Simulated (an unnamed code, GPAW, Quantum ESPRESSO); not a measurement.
# The (010) face of SrPb (16-atom slab): surface electronic structure, part 7 of 7

Wanted: the bands by layer, the work function or ionisation potential, and valence spectra of the (010) face of SrPb (16-atom slab).

What experiments report for this system:
- Band energy, surface Dirac point on Gamma-bar to X-bar line, energy below the Fermi level (binding energy): 20 meV (ARPES; flux-grown single crystal, cleaved in situ; 200 K; Surface-state crossing, not bulk; measured at 200 K to see bands above the Fermi level; depends on real cleavage surface, differs from ideal tight-binding surface calculation.). “Discovery of \^C2 rotation anomaly in topological crystalline insulator SrPb”, 2021, arxiv:2104.04717.

unnamed code, Quantum ESPRESSO 7.5 and GPAW 26.7.0; DFT, LDA, plane-wave PAW, default files, scalar-relativistic (the session's first sound run).

So far. Step 2 (The crystal that the slab is cut from): At the Fermi level the DOS is 1.63 states/eV a cell. Step 4 (Layer-resolved bands, DOS and potential): The largest force component on a free atom is 0.019 eV/Å, so the atoms are at rest for these settings too. At the Fermi level the DOS is 6.57 states/eV a cell.

### Step 12. GPAW with atomic orbitals

This step: DFT, LDA, PAW datasets of GPAW, numerical atomic orbitals (LCAO), scalar-relativistic (GPAW 26.7.0).

An atomic-orbital basis pays off in large cells; this run shows what it costs in accuracy.

run.py

```python
import json
import numpy as np
from ase import Atoms
from ase.parallel import paropen
from gpaw import GPAW, PW, FermiDirac, Mixer, MixerDif, setup_paths

atoms = Atoms(['Sr', 'Pb', 'Pb', 'Sr', 'Sr', 'Pb', 'Pb', 'Sr', 'Sr', 'Pb', 'Pb', 'Sr', 'Sr', 'Pb', 'Pb', 'Sr'],
              cell=[[5.018, 0.0, 0.0], [0.0, 4.648, 0.0], [0.0, 0.0, 35.57372]],
              scaled_positions=[[1.0, 0.75, 0.7933], [0.5, 0.25, 0.781724], [0.5, 0.75, 0.724199], [1.0, 0.25, 0.707628], [0.5, 0.75, 0.629774], [1.0, 0.25, 0.612764], [1.0, 0.75, 0.559132], [0.5, 0.25, 0.540568], [1.0, 0.75, 0.459432], [0.5, 0.25, 0.440868], [0.5, 0.75, 0.387236], [1.0, 0.25, 0.370226], [0.5, 0.75, 0.292372], [1.0, 0.25, 0.275801], [1.0, 0.75, 0.218276], [0.5, 0.25, 0.2067]],
              pbc=(True, True, True))
params = dict(mode='lcao',
              xc='LDA',
              kpts={'size': (8, 8, 1), 'gamma': True},
              occupations=FermiDirac(0.05),
              nbands=-29,
              maxiter=200,
              txt='gs.txt',
              basis='dzp',
              h=0.2,
              mixer=Mixer(0.05, 8, 80))
atoms.calc = calc = GPAW(**params)
atoms.get_potential_energy()
ef = calc.get_fermi_level()
nk, ns = len(calc.get_ibz_k_points()), calc.get_number_of_spins()
out = dict(free=atoms.get_potential_energy(force_consistent=True), ef=ef, nel=calc.get_number_of_electrons(), cell=atoms.cell[:], frac=atoms.get_scaled_positions(wrap=False),
           eig=[[calc.get_eigenvalues(k, s) for k in range(nk)] for s in range(ns)], forces=atoms.get_forces(apply_constraint=False))
out['v'] = calc.get_electrostatic_potential().mean(axis=(0, 1))
out['site_potential'] = calc.get_atomic_electrostatic_potentials()
dos = calc.dos(shift_fermi_level=False)
e = ef + np.arange(-30, 12, 0.05)
out['e'], out['dos'] = e - ef, dos.raw_dos(e, width=0.15)
kpts = [[0.5, 0.0, 0.0], [0.4375, 0.0, 0.0], [0.375, 0.0, 0.0], [0.3125, 0.0, 0.0], ..., [0.5, 0.05, 0.0]]  # list cut here
bands = calc.fixed_density(kpts=kpts, symmetry='off', txt='bands.txt')
out['band_e'] = [[bands.get_eigenvalues(k, s) for k in range(len(kpts))] for s in range(ns)]
bands.write('bands.gpw', mode='all')
with paropen('out.json', 'w') as f:
    json.dump(out, f, default=lambda a: a.tolist())
```

Started as:

```
> OMP_NUM_THREADS=1 mpirun -n 4 gpaw python run.py > run.log
```

What it wrote:

```text
__  _  _
 | _ |_)|_||  |
 |__||  | ||/\| - 26.7.0

units:  Angstrom and eV
cores:  4
OpenMP: True

Versions:

Paths:

Git-hashes:

OMP_NUM_THREADS: 1

Environment variables:
  GPAW_CPUPY:          False
  GPAW_DEBUG:          False
  GPAW_MPI_BACKEND:    cgpaw
  GPAW_MPI_OPTIONS:    None
  GPAW_NO_C_EXTENSION: False
  GPAW_NO_GPU_MPI:     False
  GPAW_TRACE:          False
  GPAW_USE_GPUS:       False

Input parameters:
  mode=LCAO(),
  basis={'default': 'dzp'},
  h=0.2,
  kpts=MonkhorstPack(size=(8, 8, 1), gamma=True),
  maxiter=200,
  mixer=Pulay(name='pulay', nmaxold=8, beta=0.05, weight=80, sigma=0.015, g_ss=None),
  nbands=-29,
  occupations=Occupations(name='fermi-dirac', width=0.05, fixmagmom=False),
  xc=XC(name='LDA')
    .-----------.
   /|           |
  / |           |
 *  |           |
 |  |           |
 |  |           |
 |  |           |
[...]
| Sr           |
[...]
|  |   Pb      |
 |  |    Pb     |
[...]
|Sr|           |
[...]
|  |    Sr     |
[...]
|Pb|           |
 | Pb           |
[...]
|  |   Sr      |
[...]
| Sr           |
[...]
|  |   Pb      |
[...]
|Sr|           |
[...]
|  |    Sr     |
[...]
|Pb|           |
 | Pb           |
[...]
|  .-----------.
 | /           /
 |/           /
 *-----------*

Atoms  # Å, Bohr magnetons
|    | symbol |        x |        y |         z |    initial magnetic moments |
|----|--------|----------|----------|-----------|-----------------------------|
|  0 |     Sr | 5.018000 | 3.486000 | 28.220632 | ( 0.0000,  0.0000,  0.0000) |
|  1 |     Pb | 2.509000 | 1.162000 | 27.808831 | ( 0.0000,  0.0000,  0.0000) |
|  2 |     Pb | 2.509000 | 3.486000 | 25.762452 | ( 0.0000,  0.0000,  0.0000) |
|  3 |     Sr | 5.018000 | 1.162000 | 25.172960 | ( 0.0000,  0.0000,  0.0000) |
|  4 |     Sr | 2.509000 | 3.486000 | 22.403404 | ( 0.0000,  0.0000,  0.0000) |
|  5 |     Pb | 5.018000 | 1.162000 | 21.798295 | ( 0.0000,  0.0000,  0.0000) |
[...]
Unit cell  # Å
| periodic |        x |        y |         z |   lengths |    angles |
|----------|----------|----------|-----------|-----------|-----------|
|      yes | 5.018000 | 0.000000 |  0.000000 |  5.018000 | 90.000000 |
|      yes | 0.000000 | 4.648000 |  0.000000 |  4.648000 | 90.000000 |
|      yes | 0.000000 | 0.000000 | 35.573720 | 35.573720 | 90.000000 |

Number of symmetries: 2
Symmetry operations  # r_c * U_cc + t_c -> r_c
|   | kind |            matrix            |
|---|------|------------------------------|
| 0 |  E   |  1, 0, 0,  0, 1, 0,  0, 0, 1 |
| 1 |  σ   | -1, 0, 0,  0, 1, 0,  0, 0, 1 |

BZ-sampling:
  Number of BZ points: 64
  Number of IBZ points: 25

  Monkhorst-Pack size: [8, 8, 1]
[...]
|   4s |  2.000 |     -40.901 |    1.291 |
    |   5s |  2.000 |      -3.641 |    1.291 |
    |   4p |  6.000 |     -22.864 |    1.291 |
    |    p |        |       4.348 |    1.291 |
    |    d |        |       0.000 |    1.254 |

    LCAO basis set for Sr:
      Name: dzp
      File: Sr.dzp.basis.gz
      Number of radial functions: 11
      Number of spherical harmonics: 29
        l=0, rc=4.2969 Bohr: 4s-sz confined orbital
        l=0, rc=11.4688 Bohr: 5s-sz confined orbital
        l=1, rc=5.0781 Bohr: 4p-sz confined orbital
        l=1, rc=14.8281 Bohr: 5p-sz confined orbital
        l=2, rc=11.1875 Bohr: 4d-sz confined orbital
        l=0, rc=2.4375 Bohr: 4s-dz split-valence wave
        l=0, rc=7.1094 Bohr: 5s-dz split-valence wave
        l=1, rc=2.9844 Bohr: 4p-dz split-valence wave
        l=1, rc=9.3594 Bohr: 5p-dz split-valence wave
        l=2, rc=6.6250 Bohr: 4d-dz split-valence wave
        l=1, rc=11.4688 Bohr: p-type Gaussian polarization
      Number of RI-basis functions 0

  Pb:
    name:    Lead
    Z:       82.0
    valence: 14
    core:    68
    charge:  0.0  # [|e|]
    file:    Pb.LDA.gz
    compensation charges:
      type: gauss
      rc: 0.38  # [Å]
      lmax: 2
    cutoffs:
      filter: 2.36  # [Å]
      core: 2.43  # [Å]
    projectors
    | kind |    occ | energy [eV] | rcut [Å] |
    |------|--------|-------------|----------|
    |   6s |  2.000 |     -12.249 |    1.259 |
    |   6p |  2.000 |      -3.713 |    1.275 |
    |   5d | 10.000 |     -21.326 |    1.217 |
    |    s |        |      14.962 |    1.259 |
    |    p |        |      23.498 |    1.275 |
    |    d |        |       5.885 |    1.217 |

    LCAO basis set for Pb:
      Name: dzp
      File: Pb.dzp.basis.gz
      Number of radial functions: 7
      Number of spherical harmonics: 23
        l=0, rc=6.8438 Bohr: 6s-sz confined orbital
        l=1, rc=9.8125 Bohr: 6p-sz confined orbital
        l=2, rc=4.5156 Bohr: 5d-sz confined orbital
        l=0, rc=3.9062 Bohr: 6s-dz split-valence wave
        l=1, rc=5.8750 Bohr: 6p-dz split-valence wave
        l=2, rc=2.7969 Bohr: 5d-dz split-valence wave
        l=2, rc=9.8125 Bohr: d-type Gaussian polarization
      Number of RI-basis functions 0

Reference energy: -5226941.349555  # eV

eigensolver:
  <gpaw.new.lcao.eigensolver.LCAOEigensolver object at 0x4ec93490cb00>
density mixing:
  Pulay-Mixer
  Linear mixing parameters: 0.05
  Old densities: 8
  Fourier metric: weight=80, sigma=0.015

occupation numbers:
  Fermi-Dirac:
    width: 0.0500  # eV

FastPoissonSolver using
    Stencil: 6*3+1=19 point O(h^6) finite-difference Laplacian
    FFT axes: [np.int64(0), np.int64(1), np.int64(2)]
    FST axes: []

xc functional:
  name: None
interpolation: tri-quintic # 5. degree polynomial

convergence criteria:
- Maximum [total energy] change in last 3 cyles: 0.0005 eV / valence electron
- Maximum integral of absolute [dens]ity change: 0.0001 electrons / valence electron
- Maximum integral of absolute [eigenst]ate change: 4e-08 eV^2 / valence electron
maximum number of iterations: 200

SCF iterations
|iter     |      energy | eigst |  dens |
|---------|-------------|-------|-------|
|iter:   1|  -58.669237 |      c|       |
|iter:   2|  -58.057388 |      c| -1.28 |
|iter:   3|  -57.271958 |      c| -1.31 |
|iter:   4|  -56.269084 |      c| -1.39 |
|iter:   5|  -55.909356 |      c| -1.57 |
|iter:   6|  -55.910902 |      c| -1.83 |
```

The run was cut off at its time limit.

### Step 13. Outcome

| Quantity | Value |
| --- | --- |
| work function | 2.57 eV |

**Reading.** The Fermi level of the (010) face of SrPb (16-atom slab) lies 2.57 eV below the vacuum. Only the strongest levels a point were stored, too few to count surface states. At 21.2 eV the valence spectrum has its highest listed peaks within 10.8 eV at 0.1 eV (Pb 6p) and 1.2 eV (Pb 6p). At 1486.7 eV the valence spectrum has its highest listed peaks within 13 eV at 1.2 eV (Pb 6p), 2.3 eV (Pb 6p), 7.4 eV (Pb 6s), 8.0 eV (Pb 6s) and 9.7 eV (Pb 6s), and the deeper Pb 5d line at 16.6 eV is higher still (without the spin–orbit splitting that a measurement shows). The shell named is the one with most of the intensity, cross sections included, not always the one with most states there. The plane-wave programs agree on the work function, upper face to 0.01 eV. No difference from the measured values is worked out, since they weren't matched one to one with these outputs. Semilocal functionals put filled localised shells such as Pb 5d too near the top of the filled states. Spin–orbit coupling is left out, which matters for the heavy atoms here.

[Logs are printed without paths, hosts, clocks, repeated set-up lines and the standing remarks that a program may print on its own settings, such as how far it seeks lower states.]

[Hosts, paths, dates, database ids (printed as entryN), source tags and the programs' standing remarks are cut or masked in the printed files.]

[Maps of the electrostatic potential energy from the unnamed code leave out the sawtooth potential of an applied field or a dipole correction, so their vacuum need not be flat; work functions include it.]
